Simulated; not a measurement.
# The interstitial O_i (void) in AlN (F-43m) at charge 0, part 2 of 2

One charge state (0) of a interstitial in AlN (F-43m), run in a cell of 54 host atoms with 1 O put in.

Plane-wave PAW DFT, r2SCAN; relaxation and single points of a defect supercell.

So far. Step 2 (Relaxation, r2SCAN): Among the atoms that came to bonding distance: N14–O55 1.48 Å (from 1.89).

**3. Single point on the relaxed structure**

Level of this step: plane-wave PAW DFT, r2SCAN; single point of a neutral defect supercell on the structure relaxed with r2SCAN; PAW set soft_1.

Defect states can disperse in a cell of this size, so the energy is taken again at a 2×2×2 shifted mesh, on the relaxed structure. This run also reports how far each state near the gap is spread.

The sampling is now a 2×2×2 shifted mesh.

q0.point/input.yaml reads:

```yaml
crystal:
  checkpoint: "../q0.relax.run"
  host: checkpoint
basis:
  ecutwfc: 500
  xc_grid: 2
hamiltonian:
  xc: r2scan
  pseudopotentials: { kind: paw, paw: { folder: soft_1 } }
kpoints:
  mp_grid: { grid: [2, 2, 2], shift: [0.5, 0.5, 0.5] }
scf:
  occupations: { method: fermi_dirac, width: 0.01 }
  max_iter: 80
output:
  forces: true
  eigenvalues: true
  charged_corrections:
    epsilon: 4.64
    static_epsilon: 8.51
    defect_position: [0.166667, 0.833333, 0.833333]
  eigenstates: { localisation: true }
  populations: true
  band_densities: [{ bands: [v1, v1] }, { bands: [c1, c1] }]
  write_density: true
  write_potential: true
  volumetric_format: npy
checkpoint:
  read: "../q0.relax.run"
  write: "../q0.point.run"
  compress: false
  write_wavefunctions: false
  write_every: 100000
```

The run is started by

```sh
> dft run input.yaml --threads 4 --pin off --max-ram 7536MiB --backend cpu --events-out ev --progress --plain --runs-dir out
```

Numbers of over 12 decimals in the logs are rounded to 6 here.

Log:

```text
[...]
crystal.checkpoint: the structure is that of <dir>, a `relax` run, at its step 15: its result, under r2scan at a charge of 0 e; 55 atoms read, 0 with a starting moment; crystal.structure_sha256 for this input is
[...]
Crystal: 55 atoms, lattice volume = 563.102 Å³
Basis set: ecut = 500 eV, 14331 PW (Γ), exchange–correlation on 144×144×144 points (8 copies of the dense FFT grid, shifted against one another)
Bands: 166, of which v1, the nominal top of the filled ones, is band 111 counted from 1 (110 counted from 0)
Symmetry: 1 space group operations
[...]
k-points: 4 of 8 (time reversal used)
[...]
Stability of the state it starts from, as read at its close in the unpolarized treatment: not read negative (Ritz values of 1 − χ₀K, real part plus size of imaginary part, from 0.96 to 1.2, by its mixing steps under no symmetry)
[...]
SCF iter   7: F=-25631.889903 eV  HF=-25631.889903 eV  |F-HF|=3.41e-8  |Δ(HF+E_count)|=   3.51e-8  Δρ=3.95e-6  dr2=6.67e-8  dr2_τ=9.45e-9  ethr=4.50e-11  ⟨swp⟩=19.0  Hψ=5066  notcnv=0
SCF 1 converged in 7 iterations: F = -25631.889903 eV  dr2 = 6.67e-8
[...]
SCF converged after 7 iterations
Free energy (F): -25631.889903 eV
[...]
Internal energy: -25631.889903 eV  (E = F + TS)
E sigma→0 (E₀):  -25631.889903 eV
Fermi energy:    9.258978 eV
[...]
--- Forces (eV/Å), atoms counted from 1 ---
  atom   1  Al     0.04011463     0.02282807     0.01555855
  atom   2  N     -0.04650437    -0.02843331    -0.04364135
  [... 2 atoms left out ...]
  atom   5  Al     0.04570606     0.04980795     0.04270632
  atom   6  N     -0.02042154    -0.08917566    -0.02583274
  [... 6 atoms left out ...]
  atom  13  Al     0.03421737     0.02738336     0.04520798
  atom  14  N     -0.21597826     0.00204653     0.20050699
  [... 3 atoms left out ...]
  atom  18  N     -0.04333674    -0.02109649    -0.03456995
  [... 4 atoms left out ...]
  atom  23  Al     0.02375531     0.04930867     0.02906578
  [... 11 atoms left out ...]
  atom  35  Al     0.05327025     0.03881539     0.06160469
  atom  36  N     -0.03691845     0.08720945    -0.00673516
  [... 18 atoms left out ...]
  atom  55  O      0.21545825    -0.06332422    -0.19805230
  max |Σ_I F_I| component: 2.93e-2 eV/Å
--- Band table (eV) ---
[...]
[... further k-points left out ...]
--- Löwdin populations: 55 sites ---
  site symbol       q [e]
     0     Al      1.8354
     1      N      6.0446
  [... 2 atoms left out ...]
     4     Al      1.8903
     5      N      6.0416
  [... 6 atoms left out ...]
    12     Al      1.8235
    13      N      5.6634
  [... 3 atoms left out ...]
    17      N      6.0492
  [... 4 atoms left out ...]
    22     Al      1.8759
  [... 11 atoms left out ...]
    34     Al      1.8719
    35      N      6.0565
  [... 18 atoms left out ...]
    54      O      6.5525
  spilling = 0.008063 (of n_electrons = 222.000000)
--- Band densities, each state counted as filled ---
  window                                       electrons  max residual (eV)  cut levels
  bands: [v1, v1]                               2.000000             1.4e-9           0
  bands: [c1, c1]                               2.000000             2.4e-4           0
```

Run time: 47 s. Hardware: 4 threads of Arm Neoverse V1, shared host; peak memory 2.5 GiB.

Under r2SCAN at a 2×2×2 shifted mesh the largest force component on this structure is 0.22 eV/Å, so it isn't at rest in these settings.

From eigenstates.tsv, first k-point; energies on the run's zero. The participation number counts the atoms that a state is spread over, of 55; bands count from 0.

```tsv
spin	band	energy (eV)	occupation	participation	largest share on	share
both	105	6.508	2.00	28.9	N40	0.06
both	106	6.523	2.00	31.6	N26	0.05
both	107	6.740	2.00	27.9	N34	0.07
both	108	6.753	2.00	28.5	N42	0.06
both	109	6.898	2.00	6.0	N14	0.32
both	110	7.162	2.00	6.3	N14	0.31
both	111	11.742	0.00	36.0	Al31	0.09
both	112	11.955	0.00	47.2	Al15	0.04
both	113	11.993	0.00	49.1	Al11	0.03
both	114	12.162	0.00	51.2	Al29	0.03
both	115	12.632	0.00	50.5	Al31	0.04
```

Under r2SCAN at the first k-point of a 2×2×2 shifted mesh, the highest filled state is spread over 6 of 55 atoms, and the lowest empty one, 4.58 eV above it, is spread over 36 of 55 atoms.

Valence electrons by atom (Löwdin), nearest atoms first, with the excess over far atoms of the same element, which can also hold differences between inequivalent host sites (the log counts sites from 0):

```tsv
atom	distance from the centre (Å)	electrons	excess
O55	1.18	6.553	-
N6	1.89	6.042	-0.006
N18	1.93	6.049	0.001
N36	2.03	6.057	0.009
Al23	2.18	1.876	-0.009
Al13	2.19	1.823	-0.062
Al35	2.19	1.872	-0.013
Al5	2.22	1.890	0.005
```

Smooth density of the highest filled band in the bc plane at fractional x = 0.167, through the centre, with atoms of O within 0.45 Å of it.

Ten steps, logarithmic in the rise over the least value, from '0' (0.00 Å⁻³) to '9' (0.57 Å⁻³), each cell a mean:
```
00000000000000002479963100
00000000000000001258985200
00000000000000000024664200
00000000000000000001232100
00000000000000000110001000
11000000000000000121000000
00000000000000000001100000
00000000000000000000000000
00000000000000000000000000
00000000000000000000000000
00000000000000000000000000
00000000000000000110000000
00000000100000000111000000
00000000000000000011100000
00000000000100000010000000
00000000001110000011000000
00000000000100000001100000
00000000000000000000000000
00000000000000000000000000
00000000000000000110000000
00000000000000000000000000
00000000000000001220000000
00000000000000013565200000
00000000000000013688631000
```
Columns run along b (9.3 Å), rows up along c (9.3 Å). Atoms in or near the plane, at fractional coordinates: O at (0.74, 0.98).

Smooth density of the lowest empty band in the bc plane at fractional x = 0.167, through the centre, with atoms of O within 0.45 Å of it.

Ten steps, logarithmic in the rise over the least value, from '_' (0.01 × 1e-2 Å⁻³) to '@' (1.73 × 1e-2 Å⁻³), each cell a mean:
```
**++----++**######**====++++++++==++@@@@@@##==++****
**++--::==**##%%##**++::--==++++++--++####**--==****
**++--..::==**######++--..--==++++==--::==--..--++**
**++--..__::++**####++--....--==++++==::..::....==**
**++--..__..::==****++--..__..--++****==::::--::--++
++++==----========++++==--------==++**++--==++++====
====++++++******++++==++++++++++++++++++==**######**
**====++**########**++++****####****++====**##%%%%##
##++--==**##%%%%%%##++==++**########**==--**##%%@@%%
%%**==::++**##%%%%##++----++**######**++--==##%%%%%%
##**==::::++**######++--..--++**####**==::::++##%%%%
****==..__::==++****==::__..::==++**++==::__::==****
++++--........--==++==::__....::--++++--....::::--==
++**++----====--==++++==----------==++==--======----
++****++++********++++++++++****++++++++++**####**++
**++++++**##%%%%%%##++==++**######**++--++##%%%%%%##
##++--==**##@@@@@@%%**====**##%%%%##**--==##%%@@@@%%
%%**==--++##%%@@@@%%##++--++##%%%%%%##++--**%%@@@@@@
%%##++::--**##%%@@%%##++--==**##%%####++--==**%%@@@@
##**++::..--++##%%%%##++--::==++**##**++--::==**##%%
**++--..__..::==++**++==::__..--==++++==--::::--++**
--====::::--::::--====--::......::::::::::::::------
==++++====++++======++++++==--::--==++++--::========
++++++++++********++++****++++====##@@@@%%====++****
```
Columns run along b (9.3 Å), rows up along c (9.3 Å). Atoms in or near the plane, at fractional coordinates: O at (0.74, 0.98).

Valence density in the bc plane at fractional x = 0.167, through the centre, with atoms of O within 0.45 Å of it. It is the smooth field of the valence electrons, not physical close to the nuclei.

Values in e/Å³, 13 rows by 16 columns, each cell a mean:
```
0.2 0.4 0.3 0.1 0.1 0.2 0.3 0.3 0.2 0.1 0.4 3.4 5.4 1.2 0.1 0.1
0.1 0.1 0.1 0.1 0.1 0.2 0.1 0.1 0.1 0.1 0.2 0.3 0.8 0.5 0.2 0.1
0.7 0.4 0.1 0.1 0.2 0.6 0.5 0.2 0.1 0.1 0.4 0.6 0.2 0.1 0.1 0.3
1.1 1.2 0.4 0.1 0.2 0.8 1.4 0.7 0.2 0.1 0.5 1.2 0.9 0.2 0.1 0.3
0.3 0.6 0.4 0.2 0.1 0.3 0.6 0.5 0.2 0.1 0.2 0.5 0.6 0.3 0.1 0.1
0.1 0.1 0.1 0.1 0.1 0.1 0.1 0.1 0.1 0.1 0.1 0.1 0.1 0.1 0.1 0.1
0.4 0.2 0.1 0.1 0.2 0.4 0.3 0.1 0.1 0.1 0.4 0.4 0.2 0.1 0.1 0.3
1.1 1.0 0.3 0.1 0.2 0.9 1.3 0.5 0.1 0.1 0.6 1.3 0.8 0.2 0.1 0.3
0.6 1.0 0.5 0.2 0.1 0.4 0.9 0.7 0.2 0.1 0.3 0.8 0.9 0.3 0.1 0.2
0.1 0.2 0.2 0.1 0.1 0.1 0.2 0.2 0.1 0.1 0.1 0.1 0.2 0.2 0.1 0.1
0.2 0.1 0.1 0.1 0.2 0.2 0.2 0.1 0.0 0.1 0.1 0.1 0.1 0.1 0.1 0.2
0.9 0.6 0.2 0.1 0.2 0.7 0.9 0.3 0.1 0.1 0.3 0.4 0.2 0.1 0.1 0.4
0.9 1.2 0.5 0.1 0.2 0.6 1.2 0.8 0.2 0.1 0.9 3.6 2.2 0.3 0.1 0.2
```
Columns run along b (9.3 Å), rows up along c (9.3 Å). Atoms in or near the plane, at fractional coordinates: O at (0.74, 0.98).

**4. Outcome**

```yaml
charge: 0
total_moment: none, the run has no spin polarisation
energy_gained_in_the_first_finished_relaxation_of_this_state_as_set_up: 9.04 eV, from the start as set up
largest_displacement_from_the_places_given_at_the_start: 1.18 Å
neighbours_of_o55: N 1.48, Al 1.70, Al 1.96, Al 2.23, N 2.37, N 2.62 Å
highest_filled_state_at_the_first_k_point: spread over 6 of 55 atoms
lowest_empty_state_at_the_first_k_point: 4.58 eV above it, spread over 36 of 55 atoms
```

In words: At charge 0 the cell relaxes by 9.04 eV from its start (a figure that depends in part on that start) in its first finished relaxation; after the last one (r2SCAN) atoms stand up to 1.18 Å from the places given at the start; at the first k-point the highest filled state is spread over 6 of 55 atoms and the lowest empty one lies 4.58 eV above it. place-levels (r2SCAN) holds charge 0 at 0 μB, and puts (0/−1) at 2.44 eV (no change of the lowest state) above the valence top, with a gap of 3.92 eV. The energy fell by 9.037 eV from the randomly displaced start; against the sites as typed, O55 ends farthest off, by 1.18 Å. O55 ends 1.18 Å from where it was put, so the defect's name tells the start alone. What this leaves open: r2SCAN makes the gap too small and tends to spread out bound carriers; force components of up to 0.22 eV/Å remain in a run at the final settings.

[Logs are printed without paths, hosts, clocks, repeated set-up lines and the standing remarks that a program may print on its own settings, such as how far it seeks lower states.]

[Hosts, paths, dates, database ids (printed as entryN), source tags and the programs' standing remarks are cut or masked in the printed files.]

[A defect's name tells the site on which it was built; relaxed atoms can leave that site.]

[For some hosts the program warned that the k-mesh of the response run may be too coarse for force constants and the static dielectric constant; such warnings are not shown here.]
